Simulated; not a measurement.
# AlGaN2 (P3m1): Al_i (6-fold void), q = +2, part 2 of 3

One charge state (+2) of a self-interstitial in AlGaN2 (P3m1), run in a cell of 72 host atoms with 1 Al put in.

Plane-wave PAW DFT, PBEsol and r2SCAN; relaxation and single points of a defect supercell at fixed charge in a uniform background.

So far: Starting point; Geometry, PBEsol.

## (2) Geometry, PBEsol (continued)

Level of this step: plane-wave PAW DFT, PBEsol; relaxation of all atoms of a defect supercell at fixed charge in a uniform background.

Step by step:

```tsv
step	energy less that of the first step (eV)	largest force component (eV/Å)
1	0.0000	11.3397
2	-7.5429	4.4653
3	-10.0370	1.0045
4	-10.4339	0.9580
5	-10.6209	0.5227
6	-10.8228	0.2532
7	-10.9089	0.1445
8	-10.9137	0.0536
9	-10.9145	0.0252
10	-10.9146	0.0205
11	-10.9147	0.0134
```

The atoms that moved most (Å, from the sites as typed, ahead of the random displacement, the mean shift of all atoms taken out):

```tsv
atom	dx	dy	dz	length
Al73	-0.683	-0.397	-0.307	0.848
Ga2	0.051	-0.017	0.273	0.279
Ga10	0.006	0.053	0.269	0.274
Ga50	-0.035	-0.017	0.268	0.271
Al37	0.155	0.092	-0.187	0.260
Al5	0.008	-0.163	-0.187	0.248
Al13	-0.132	0.088	-0.185	0.244
N51	0.090	0.048	-0.067	0.122
```

The largest force component ends at 0.0134 eV/Å, within the tolerance of 0.02 eV/Å. The energy fell by 10.91 eV, counted from the randomly displaced start.

Neighbours of Al73 at the end:

```tsv
atom	distance (Å)
N3	1.877
N51	1.878
N11	1.880
Ga2	2.430
Ga10	2.431
Ga50	2.432
Al13	2.447
Al5	2.448
Al37	2.449
```

## (3) Single point on the relaxed structure

Defect states can disperse in a cell of this size, so the energy is taken again at a 2×2×2 shifted mesh, on the relaxed structure. This run also reports how far each state near the gap is spread, and the spin density at the nuclei.

The sampling is now a 2×2×2 shifted mesh.

qp2_M1.point/input.yaml

```yaml
crystal:
  checkpoint: "../qp2_M1.relax.run"
  host: checkpoint
total_charge: 2
basis:
  ecutwfc: 420
  xc_grid: 2
hamiltonian:
  xc: pbesol
kpoints:
  mp_grid: { grid: [2, 2, 2], shift: [0.5, 0.5, 0.5] }
magnetization:
  spin_polarized: true
  initial_magnetization: 1
  spin_locking: { lock_magnetization: hard }
scf:
  occupations: { method: fermi_dirac, width: 0.01 }
  max_iter: 80
output:
  forces: true
  eigenvalues: true
  charged_corrections:
    epsilon: [5.11, 5.11, 5.28]
    static_epsilon: [9.11, 9.11, 10.27]
    defect_position: [0.209209, 0.271271, 0.152244]
  eigenstates: { localisation: true }
  populations: true
  efg: {}
  band_densities: [{ bands: [v1, v1] }, { bands: [c1, c1] }]
  write_density: true
  write_potential: true
  volumetric_format: npy
  elf: true
checkpoint:
  read: "../qp2_M1.relax.run"
  write: "../qp2_M1.point.run"
  compress: false
  write_wavefunctions: false
  write_every: 100000
```

On the command line:

```sh
$ dft run input.yaml --threads 4 --pin off --max-ram 7536MiB --backend cpu --events-out ev --progress --plain --runs-dir out
```

Numbers of over 12 decimals in the logs are rounded to 6 here.

Log:

```text
[...]
crystal.checkpoint: the structure is that of <dir>, a `relax` run, at its step 11: its result, under pbesol at a charge of 2 e; 73 atoms read, 0 with a starting moment; crystal.structure_sha256 for this input is
[...]
Crystal: 73 atoms, lattice volume = 786.622 Å³
Basis set: ecut = 420 eV, 15335 PW (Γ), exchange–correlation on 128×128×144 points (8 copies of the dense FFT grid, shifted against one another)
Bands: 308, of which v1, the nominal top of the filled ones, is band 235 counted from 1 (234 counted from 0)
Symmetry: 1 space group operations
[...]
k-points: 4 of 8 (time reversal used)
[...]
Starting moments: Σ|m| = 1 μB on 73 of 73 sites; this step starts from the density that it was given
[...]
iter 1 solved again at ethr=7.04e-6 eV; its pass at ethr=3.10e-3 eV (dr2=3.30e-2 eV) is discarded
[...]
SCF iter   8: F=-91057.871964 eV  HF=-91057.871964 eV  |F-HF|=2.15e-9  |Δ(HF+E_count)|=   7.97e-9  Δρ=6.27e-7 (↑6.27e-7 ↓6.22e-7)  dr2=9.44e-9  dr2_m=1.43e-10  M=1.000 μB ∫|m|=1.079 μB  ethr=2.13e-11  ⟨swp⟩=9.8  Hψ=13685  notcnv=0
SCF 1 converged in 8 iterations: F = -91057.871964 eV  dr2 = 9.44e-9
[...]
SCF converged after 8 iterations
Stability checked in part: among states of this total moment the steps that led to this state did not find it unstable. No probe was made; neither looks for a lower state of another moment (fixed_total_moment; see scf.lower_state_search)
Magnetization: 1.0000 μB (235.0000 up, 234.0000 down)
Absolute magnetization: 1.0831 μB (∫|ρ↑−ρ↓|, with the PAW one-centre terms)
[...]
Per-site moments (μB) at R_I (Å): [(0.00184551, 0.776394), (0.00625729, 0.768157), (0.036643, 0.774446), [... 70 left out ...]
Free energy (F): -91057.871964 eV
[...]
Internal energy: -91057.871964 eV  (E = F + TS)
E sigma→0 (E₀):  -91057.871964 eV
Fermi energy:    11.505492 (↑ 11.813319, ↓ 10.125107) eV
[...]
--- Forces (eV/Å), atoms counted from 1 ---
  atom   1  Al     0.02069046    -0.02086684     0.02584696
  atom   2  Ga     0.04239621    -0.02979581     0.01565903
  atom   3  N     -0.10155718     0.04696095    -0.00037857
  atom   4  N      0.00341809     0.06397224    -0.03949852
  [... 5 atoms left out ...]
  atom  10  Ga     0.01444823     0.07486535     0.03556766
  atom  11  N     -0.01595448    -0.07052413     0.03607707
  [... 24 atoms left out ...]
  atom  36  N     -0.05607244    -0.04016204    -0.04476812
  atom  37  Al     0.01278244    -0.02389338    -0.00029321
  [... 12 atoms left out ...]
  atom  50  Ga    -0.03797346    -0.05462276     0.03418768
  atom  51  N      0.02724763     0.04016377     0.04492904
  [... 21 atoms left out ...]
  atom  73  Al     0.01688567     0.00581739    -0.03261040
  max |Σ_I F_I| component: 1.10e-4 eV/Å
--- PAW observables at the nuclei: V_zz in 10²¹ V/m², potentials from the cell's mean, atoms counted from 1 ---
  [... 2 lines on atoms farther from the defect left out ...]
  atom   2  Ga V_zz =   +15.319210   η = 0.4309   by run symmetry: allowed
            electrostatic potential = -4133.284545 V   contact ρ = 187033.981819 e/Å³   contact ρ_s (e/Å³): all electrons +0.184757, valence +0.184501
  atom   3  N  V_zz =    -0.379806   η = 0.7539   by run symmetry: allowed
[...]
atom   4  N  V_zz =    -1.949716   η = 0.7946   by run symmetry: allowed
[...]
atom  10  Ga V_zz =   +15.209280   η = 0.4307   by run symmetry: allowed
[...]
atom  11  N  V_zz =    -0.401290   η = 0.6626   by run symmetry: allowed
[...]
atom  36  N  V_zz =    -1.952929   η = 0.7906   by run symmetry: allowed
[...]
atom  37  Al V_zz =    -3.728581   η = 0.8885   by run symmetry: allowed
[...]
atom  50  Ga V_zz =   +15.267663   η = 0.4300   by run symmetry: allowed
[...]
atom  51  N  V_zz =    -0.401807   η = 0.6418   by run symmetry: allowed
[...]
atom  73  Al V_zz =    -0.711569   η = 0.0723   by run symmetry: allowed
[...]
F Makov-Payne    = n/a  (the rows are of the electrons' constant alone; dft place-levels tells what screens the charge)
[...]
--- Band table (eV; the first three rows and the last of 8) ---
[...]
[... further k-points left out ...]
--- Löwdin populations: 73 sites ---
  site symbol       q [e]    m [muB]
     0     Al      1.8794     0.0049
     1     Ga     12.2791     0.0224
     2      N      5.8997     0.0466
     3      N      5.7626     0.1001
  [... 5 atoms left out ...]
     9     Ga     12.2792     0.0227
    10      N      5.9006     0.0479
  [... 24 atoms left out ...]
    35      N      5.7628     0.1006
    36     Al      1.8838     0.0023
  [... 12 atoms left out ...]
    49     Ga     12.2786     0.0220
    50      N      5.9009     0.0472
  [... 21 atoms left out ...]
    72     Al      2.1535     0.3076
  spilling = 0.004054 (of n_electrons = 469.000000)
--- Band densities, each state counted as filled ---
  window                                       electrons  max residual (eV)  cut levels
  bands: [v1, v1]                    1.000000 + 1.000000             1.1e-4           0
  bands: [c1, c1]                    1.000000 + 1.000000             8.5e-5           0
```

Run time: 2.5 min. Hardware: 4 threads of Arm Neoverse V2, shared host; peak memory 4.8 GiB; 9.5 min of CPU time.

In the SCF lines HF is the Harris–Foulkes energy and dr2 the Hartree energy of the density residual, in eV; the loop may stop once dr2 is under the threshold and the program's other checks hold. Hψ counts applications of the Hamiltonian.

Under PBEsol at a 2×2×2 shifted mesh the largest force component on this structure is 0.10 eV/Å, so it isn't at rest in these settings.

From eigenstates.tsv, first k-point; energies on the run's zero. The participation number counts the atoms that a state is spread over, of 73; bands count from 0.

```tsv
spin	band	energy (eV)	occupation	participation	largest share on	share
down	228	8.009	1.00	39.2	N16	0.05
down	229	8.074	1.00	28.9	N20	0.08
down	230	8.117	1.00	41.1	N8	0.05
down	231	8.148	1.00	38.0	N32	0.06
down	232	8.259	1.00	38.6	N24	0.05
down	233	8.367	1.00	34.9	N72	0.06
down	234	11.942	0.00	11.5	Al73	0.22
down	235	12.754	0.00	46.0	Ga50	0.05
down	236	12.940	0.00	59.0	Al73	0.03
down	237	13.002	0.00	43.4	Ga2	0.06
down	238	13.290	0.00	41.5	Ga50	0.07
up	229	8.052	1.00	27.6	N68	0.08
up	230	8.097	1.00	40.7	N8	0.05
up	231	8.132	1.00	37.6	N32	0.06
up	232	8.247	1.00	37.7	N24	0.06
up	233	8.355	1.00	33.2	N72	0.06
up	234	11.288	1.00	9.1	Al73	0.26
up	235	12.670	0.00	41.5	Ga50	0.06
up	236	12.884	0.00	56.9	Al73	0.04
up	237	12.916	0.00	42.9	Ga2	0.06
up	238	13.235	0.00	43.4	Ga50	0.07
up	239	13.368	0.00	49.3	Ga10	0.06
```

Under PBEsol at the first k-point of a 2×2×2 shifted mesh, the highest filled state is spin up, spread over 9 of 73 atoms, and the lowest empty one, 0.65 eV above it, is spin down, spread over 12 of 73 atoms.

Valence electrons by atom (Löwdin), nearest atoms first, with the excess over far atoms of the same element, which can also hold differences between inequivalent host sites (the log counts sites from 0):

```tsv
atom	distance from the centre (Å)	electrons	excess
Al73	0.85	2.154	0.268
N3	1.83	5.900	0.043
N11	1.83	5.901	0.044
N36	2.04	5.763	-0.094
Ga2	2.05	12.279	0.033
Ga10	2.05	12.279	0.033
Al37	2.11	1.884	-0.002
N51	2.73	5.901	0.044
```

The largest moments in the atoms' spheres: N12 0.08, N36 0.08, N4 0.08, Al73 0.07, N11 0.04, N51 0.04 μB.

Isotropic hyperfine couplings from the contact spin densities (Fermi contact term with core polarisation, no dipolar part), the largest:

```tsv
atom	isotope	distance from the centre (Å)	contact spin density (e/Å³)	A (MHz)
Al73	27Al	0.85	5.19	895.8
N36	14N	2.04	0.934	44.7
N12	14N	2.95	0.933	44.7
N4	14N	2.94	0.932	44.6
Ga2	69Ga	2.05	0.185	29.5
Ga10	69Ga	2.05	0.180	28.6
N11	14N	1.83	0.565	27.1
N51	14N	2.73	0.558	26.7
N3	14N	1.83	0.551	26.4
Ga50	69Ga	2.94	0.162	25.8
```

Spin density in the bc plane at fractional x = 0.209, through the centre, with atoms of Ga and N within 0.45 Å of it.

Ten even steps from '_' (-0.17 × 1e-2 e/Å³) to '@' (7.95 × 1e-2 e/Å³), each cell a mean:
```
__....________________....__________________________
____________________________________________________
____________________________________________________
____________________________________________________
____________________________________________________
____________________________________________________
____________________________________________________
____________________________________________________
____________________________________________________
____________________________________________________
____________________________________________________
____________________________________________________
____________________________________________________
____________________________________________________
____________________________________________________
____________________________________________________
____________________________________________________
____......::::::::::......__________________________
________--++####**==::______________________________
________::++##%%##==..______________________________
__________..----::..__..____________________________
__..++@@--________..**@@--__________________________
____--##==________..**##..__________________________
____::..______________....__________________________
```
Columns run along b (9.4 Å), rows up along c (10.2 Å). Atoms in or near the plane, at fractional coordinates: Ga at (0.11, 0.28), N at (0.12, 0.05), Ga at (0.11, 0.75), N at (0.11, 0.55), Ga at (0.45, 0.27), N at (0.43, 0.05), Ga at (0.45, 0.75), N at (0.45, 0.55), Ga at (0.78, 0.25), N at (0.78, 0.06), Ga at (0.78, 0.75), N at (0.78, 0.56).

ELF in the bc plane at fractional x = 0.209, through the centre, with atoms of Ga and N within 0.45 Å of it. It is the smooth field of the valence electrons, not physical close to the nuclei.

Ten even steps from '_' (0.03) to '@' (0.82), each cell a mean:
```
==##%%%%##++::..--**%%%%%%**--....==**######++--....
....::::::..........::::::..........................
..________..::::..__________::----::________..::==--
--........::==++--::......::--++++--::......::==++++
--::......::++**==::......::==****--::......::==**++
::..____..::==++--::______..::====::..______::--====
::..____..::::::::::______..::::::::::______::::::::
..::::::::..____....::::::::..____..::::::::::..____
==**####**--..__..==######++--____--**%%%%##++::__..
##@@####@@##::..==%%@@##%%@@**..::**@@%%**%%%%==..::
@@@@--==@@@@==::**@@%%::++@@##::--%%@@++::%%@@**::==
@@@@%%%%@@%%==..**@@@@##%%@@##::::##@@@@%%@@@@**..==
++######**==....::++######**==....--**######++::..::
....::::..............::::..........................
............::--::............----..________..::--::
::::......::====--::......::--++++--........::==++==
::..____..::------::..____..--++++--::......::==++++
::______..::------::______..::====::..______::--====
::......::--======--::....::::::::::..______::::::::
..::::----==========--::::....____..::::::::::..____
--**##%%##++::..--**##%%##++::____--**##%%##++::____
##@@%%%%@@%%==::**@@@@##@@%%++..::**@@%%##%%%%++..::
%%@@==::%%@@++--##@@**..##@@##::--%%@@++::%%@@**::--
%%@@%%##@@%%++--**@@%%##@@@@**::--%%@@@@%%@@@@**::--
```
Columns run along b (9.4 Å), rows up along c (10.2 Å). Atoms in or near the plane, at fractional coordinates: Ga at (0.11, 0.28), N at (0.12, 0.05), Ga at (0.11, 0.75), N at (0.11, 0.55), Ga at (0.45, 0.27), N at (0.43, 0.05), Ga at (0.45, 0.75), N at (0.45, 0.55), Ga at (0.78, 0.25), N at (0.78, 0.06), Ga at (0.78, 0.75), N at (0.78, 0.56).

(Continued in part 3 of 3.)

[Logs are printed without paths, hosts, clocks, repeated set-up lines and the standing remarks that a program may print on its own settings, such as how far it seeks lower states.]

[Hosts, paths, dates, database ids (printed as entryN), source tags and the programs' standing remarks are cut or masked in the printed files.]

[A defect's name tells the site on which it was built; relaxed atoms can leave that site.]

[For some hosts the program warned that the k-mesh of the response run may be too coarse for force constants and the static dielectric constant; such warnings are not shown here.]
